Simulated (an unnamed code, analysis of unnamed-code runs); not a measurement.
# Substitutional P in diamond: charge-transition level against experiment, part 2 of 2

Aim: the charge-transition level of substitutional P in diamond, to be set beside the measurement. Set-up: PBE, 64-site cell, measured lattice, 420 eV, k: the single point 1/4 1/4 1/4 then 2x2x2 shifted 0.5 0.5 0.5. The model is a cell of 64 host atoms with 1 C taken out and 1 P put in. The level is the Fermi energy at which two charge states have equal formation energy, after a correction for the images of the charge. The measured lattice removes the functional's error in the volume.

unnamed code; PBE, 64-site cell, measured lattice, 420 eV, k: the single point 1/4 1/4 1/4 then 2x2x2 shifted 0.5 0.5 0.5.

So far: The structure; Relaxation, charge +1.

## 3. Single point, charge +1

The relaxed structure is kept, and the final numbers are taken at the final level and k-points.

This step: plane-wave PAW DFT, PBE; single point of a defect supercell.

point0/input.yaml

```yaml
crystal:
  lattice:
    - [7.13348, 0.0, 0.0]
    - [0.0, 7.13348, 0.0]
    - [0.0, 0.0, 7.13348]
  atoms:
    - { symbol: C, position: [-0.0027002, -0.001273028, 0.248589762] }
    - { symbol: C, position: [-0.002697726, 0.250399159, -0.003084799] }
[... 1 atom line left out ...]
    - { symbol: C, position: [0.23661359, 0.238042502, 0.236234442] }
    - { symbol: C, position: [0.120362504, 0.121798542, 0.373562002] }
[... 1 atom line left out ...]
    - { symbol: C, position: [0.373945261, 0.12179695, 0.119983906] }
    - { symbol: P, position: [0.374230714, 0.375659336, 0.373847166] }
[... 5 atom lines left out ...]
    - { symbol: C, position: [0.120483508, 0.376279258, 0.62806159] }
    - { symbol: C, position: [0.374842332, 0.121918454, 0.62806415] }
[... 11 atom lines left out ...]
    - { symbol: C, position: [0.237104411, 0.513030983, 0.511219772] }
[... 3 atom lines left out ...]
    - { symbol: C, position: [0.374374268, 0.629906417, 0.628087271] }
[... 5 atom lines left out ...]
    - { symbol: C, position: [0.628449968, 0.121910948, 0.374455016] }
[... 4 atom lines left out ...]
    - { symbol: C, position: [0.511597518, 0.238536408, 0.511206637] }
[... 3 atom lines left out ...]
    - { symbol: C, position: [0.628469511, 0.375812665, 0.6280878] }
[... 2 atom lines left out ...]
    - { symbol: C, position: [0.51159117, 0.513019137, 0.236719036] }
[... 14 atom lines left out ...]
    - { symbol: C, position: [0.874467051, 0.875897765, 0.874083085] }
  host:
    repeats: [2, 2, 2]
    atoms:
      - { symbol: C, position: [0.0, 0.0, 0.5] }
      - { symbol: C, position: [0.0, 0.5, 0.0] }
      # ... 6 more atoms of the perfect host
total_charge: 1
basis:
  ecutwfc: 420
  xc_grid: 2
hamiltonian:
  xc: pbe
kpoints:
  mp_grid: { grid: [2, 2, 2], shift: [0.5, 0.5, 0.5] }
scf:
  occupations: { method: fermi_dirac, width: 0.01 }
  max_iter: 120
output:
  forces: true
  charged_corrections:
    epsilon: 5.84
    static_epsilon: 5.84
    defect_position: [0.375, 0.375, 0.375]
  eigenvalues: true
checkpoint:
  read: "../relax0.run"
  write: "../point0.run"
  compress: false
  write_wavefunctions: true
  write_every: 100000
```

Launch:

```sh
$ dft run input.yaml --threads 2 --pin off --max-ram 3768MiB --backend cpu --events-out ev --progress --plain --runs-dir out
```

Numbers of over 12 decimals in the logs are rounded to 6 here.

The program printed:

```text
[...]
Warning: at least one further symmetry operation maps every atom of the structure, as the run holds it, onto an atom to within 1.14e-5 (fractional), and is not used: to satisfy it, and what else the atoms miss by up to 2.00e-5, twice [...]
[...]
Crystal: 64 atoms, lattice volume = 362.998 Å³
Basis set: ecut = 420 eV, 7123 PW (Γ), exchange–correlation on 96×96×96 points (8 copies of the dense FFT grid, shifted against one another)
Bands: 192, of which v1, the nominal top of the filled ones, is band 128 counted from 1 (127 counted from 0)
Symmetry: 1 space group operations
[...]
k-points: 4 of 8 (time reversal used)
[...]
iter 1 solved again at ethr=7.37e-6 eV; its pass at ethr=3.10e-3 eV (dr2=1.89e-2 eV) is discarded
[...]
[... 1 atom left out ...]
  atom   4  C      0.12020152     0.12103284     0.11978845
  atom   5  C     -0.06488266    -0.06728907    -0.03725009
  [... 2 atoms left out ...]
  atom   8  P     -0.04861593    -0.04632039    -0.04629181
  [... 5 atoms left out ...]
  atom  14  C     -0.04735718    -0.07520544    -0.06295688
  atom  15  C     -0.07251587    -0.04884209    -0.06482388
  [... 11 atoms left out ...]
  atom  27  C      0.00570992     0.05694488     0.05594465
  [... 9 atoms left out ...]
  atom  37  C     -0.06375796    -0.04777966    -0.07150557
  [... 4 atoms left out ...]
  atom  42  C      0.05913567     0.00380407     0.06041577
  [... 3 atoms left out ...]
  atom  46  C     -0.04923876    -0.10830261    -0.05022693
  [... 2 atoms left out ...]
  atom  49  C      0.05946321     0.06053110     0.00426623
  [... 15 atoms left out ...]
  max |Σ_I F_I| component: 1.46e-5 eV/Å
--- Charged-cell corrections in eV (Makov–Payne, q = +1.000 e, ε = 5.840) ---
[...]
E_corr1          = +0.490357  (monopole, q²α_M/2εL)
[...]
--- Band table (eV) ---
[...]
[... further k-points left out ...]
[key lines of the parts left out:]
SCF converged after 6 iterations
Free energy (F): -16567.444001 eV
Fermi energy:    15.518236 eV
```

Wall time 25 s (2 threads of Arm Neoverse V2, shared host); peak memory 0.97 GiB; 50 s of CPU time.

The column dr2 measures how far the density is from self-consistency, as an energy; F and HF (Harris–Foulkes) agree once it is small.

This step gave:

* free energy: -16567.4440 eV

The series, run alike:

| run | outcome | energy less the first (eV) | moment (μB) | time |
| --- | --- | --- | --- | --- |
| single point, charge +1 | converged | 0.0000 | 0.00 | 25 s |
| single point, charge 0 | converged | 17.9915 | 1.00 | 58 s |

## 4. Charge-transition levels

A charged cell feels its images and has its own zero of potential; this step corrects both and places the level between the host's band edges.

This step: place-levels on PBE runs: charge-transition levels with image-charge correction and potential alignment at the atomic sites.

levels.yaml

```yaml
host:
  run: host.point.run
states: [point0.run, point1.run]
geometry_from:
  point0.run: relax0.run
  point1.run: relax1.run
  host.point.run: host.relax.run
```

Launch:

```sh
$ dft place-levels levels.yaml -- --threads 2 --pin off --max-ram 3768MiB
```

The program printed:

```text
(+1/0) 3.898 eV above the valence edge, 0.189 eV under the conduction edge
  edges by pbe, gap 4.087 eV; the host is sampled to repeats of 20.18 Å
  the defect's cells are sampled to repeats of 20.18 Å, like sampling
  charge +1: -16566.7153 eV with its correction of +0.729 eV, at epsilon 5.84, aligned at sites: +0.2384 eV, mean over 35 atomic sites at or beyond 3.57 Å from the host's site at [0.3751, 0.3751, 0.3751] by the defect at [0.3750, 0.3750, 0.3750], with [...]
  charge 0: +0.000 eV for its dipole among its images, +0.000 omitted
  of states[0] (point0.run): how wide its charge is, is not read beside other atoms or cores, and a band state would take no correction. [...]
```

It took 0.13 s on 2 threads.

Numbers from this step:

```yaml
gap: 4.087 eV
```

## 5. Summary of results

```
static dielectric constant used                   : 5.8
band gap of the host                              : 4.09 eV
(plus 1/0) level below the conduction-band bottom : 0.19 eV
time of the whole chain                           : 4 min on 2 threads
```

What this shows: (+1/0) level below the conduction-band bottom: computed 0.19 eV, measured 0.6 eV and 0.62 eV; 0.41 eV shallower than the nearest measurement. The level is counted in a gap of 4.09 eV, and the correction is screened by a dielectric constant of 5.8 from a linear-response run on the host (PBE). The bound state has a long tail, so in cells of 64 to 216 sites the impurity band still disperses by tenths of an eV and the level moves with cell and k-points. Levels hang on the band edges, which semilocal functionals place too close together. Limits: the periodic copies of the defect are only 7.1 Å apart.

[Logs are printed without paths, hosts, clocks, repeated set-up lines and the standing remarks that a program may print on its own settings, such as how far it seeks lower states.]

[Hosts, paths, dates, database ids (printed as entryN), source tags and the programs' standing remarks are cut or masked in the printed files.]

[For some hosts the program warned that the k-mesh of the response run may be too coarse for force constants and the static dielectric constant; such warnings are not shown here.]
